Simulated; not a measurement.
Records of electronic-structure calculations.

### Structural relaxation of ThTi2O6 (C2/m) (108 atoms)

The cell holds 108 atoms: 12 Th, 24 Ti and 72 O. Its edges and angles: a = 9.822 Å, b = 11.472 Å, c = 14.072 Å, α = 90.0°, β = 118.8°, γ = 90.0°. It derives from ThTi2O6 (C2/m), repeated 1×3×2. ThTi2O6, space group C2/m, structure from the Crystallography Open Database, 1 x 3 x 2 conventional cells; every coordinate displaced by a Gaussian of 0.01 A; then relaxed.

* method: Kohn-Sham DFT, RPBE, PAW (set soft_2), plane waves
* program: unnamed code
* settings of one run: cutoff 420 eV, 1×1×1 k-mesh, fixed occupations, threads 4, repeats 1×1×1, PAW set soft 2
* cost: 3 runs, 2.7 min in all on 4 threads of Arm Neoverse V2, shared host (the runs of this entry)
* notes: One k-point samples the zone, so gaps and level spacings can miss the band edges. No spin–orbit coupling is included, so levels derived from the heavy atoms are approximate.
* energy change in the relaxation: -40.58 meV/atom
* r.m.s. displacement: 0.091 Å
* largest displacement: 0.186 Å
* free energy per atom: -2409.9948 eV/atom
* density: 6.08 g/cm³
* pressure: 6.59 GPa
* r.m.s. force component: 0.00482 eV/Å
* spacing of highest filled and lowest empty level: 3.109 eV
* wall time of the 3 DFT runs: 2.7 min

Relaxation lowers the energy by 40.6 meV/atom and moves atoms by 0.091 Å r.m.s.; the r.m.s. force component goes from 0.80 to 0.0048 eV/Å, the pressure goes from 8.5 to 6.6 GPa, and the gap from 3.27 to 3.11 eV. By the final cutoffs no bond was broken or made. From the first step to the last the energy fell by 4.383 eV, and the largest move was 0.19 Å (O64).

[Hosts, paths, dates, database ids (printed as entryN), source tags and the programs' standing remarks are cut or masked in the printed files.]
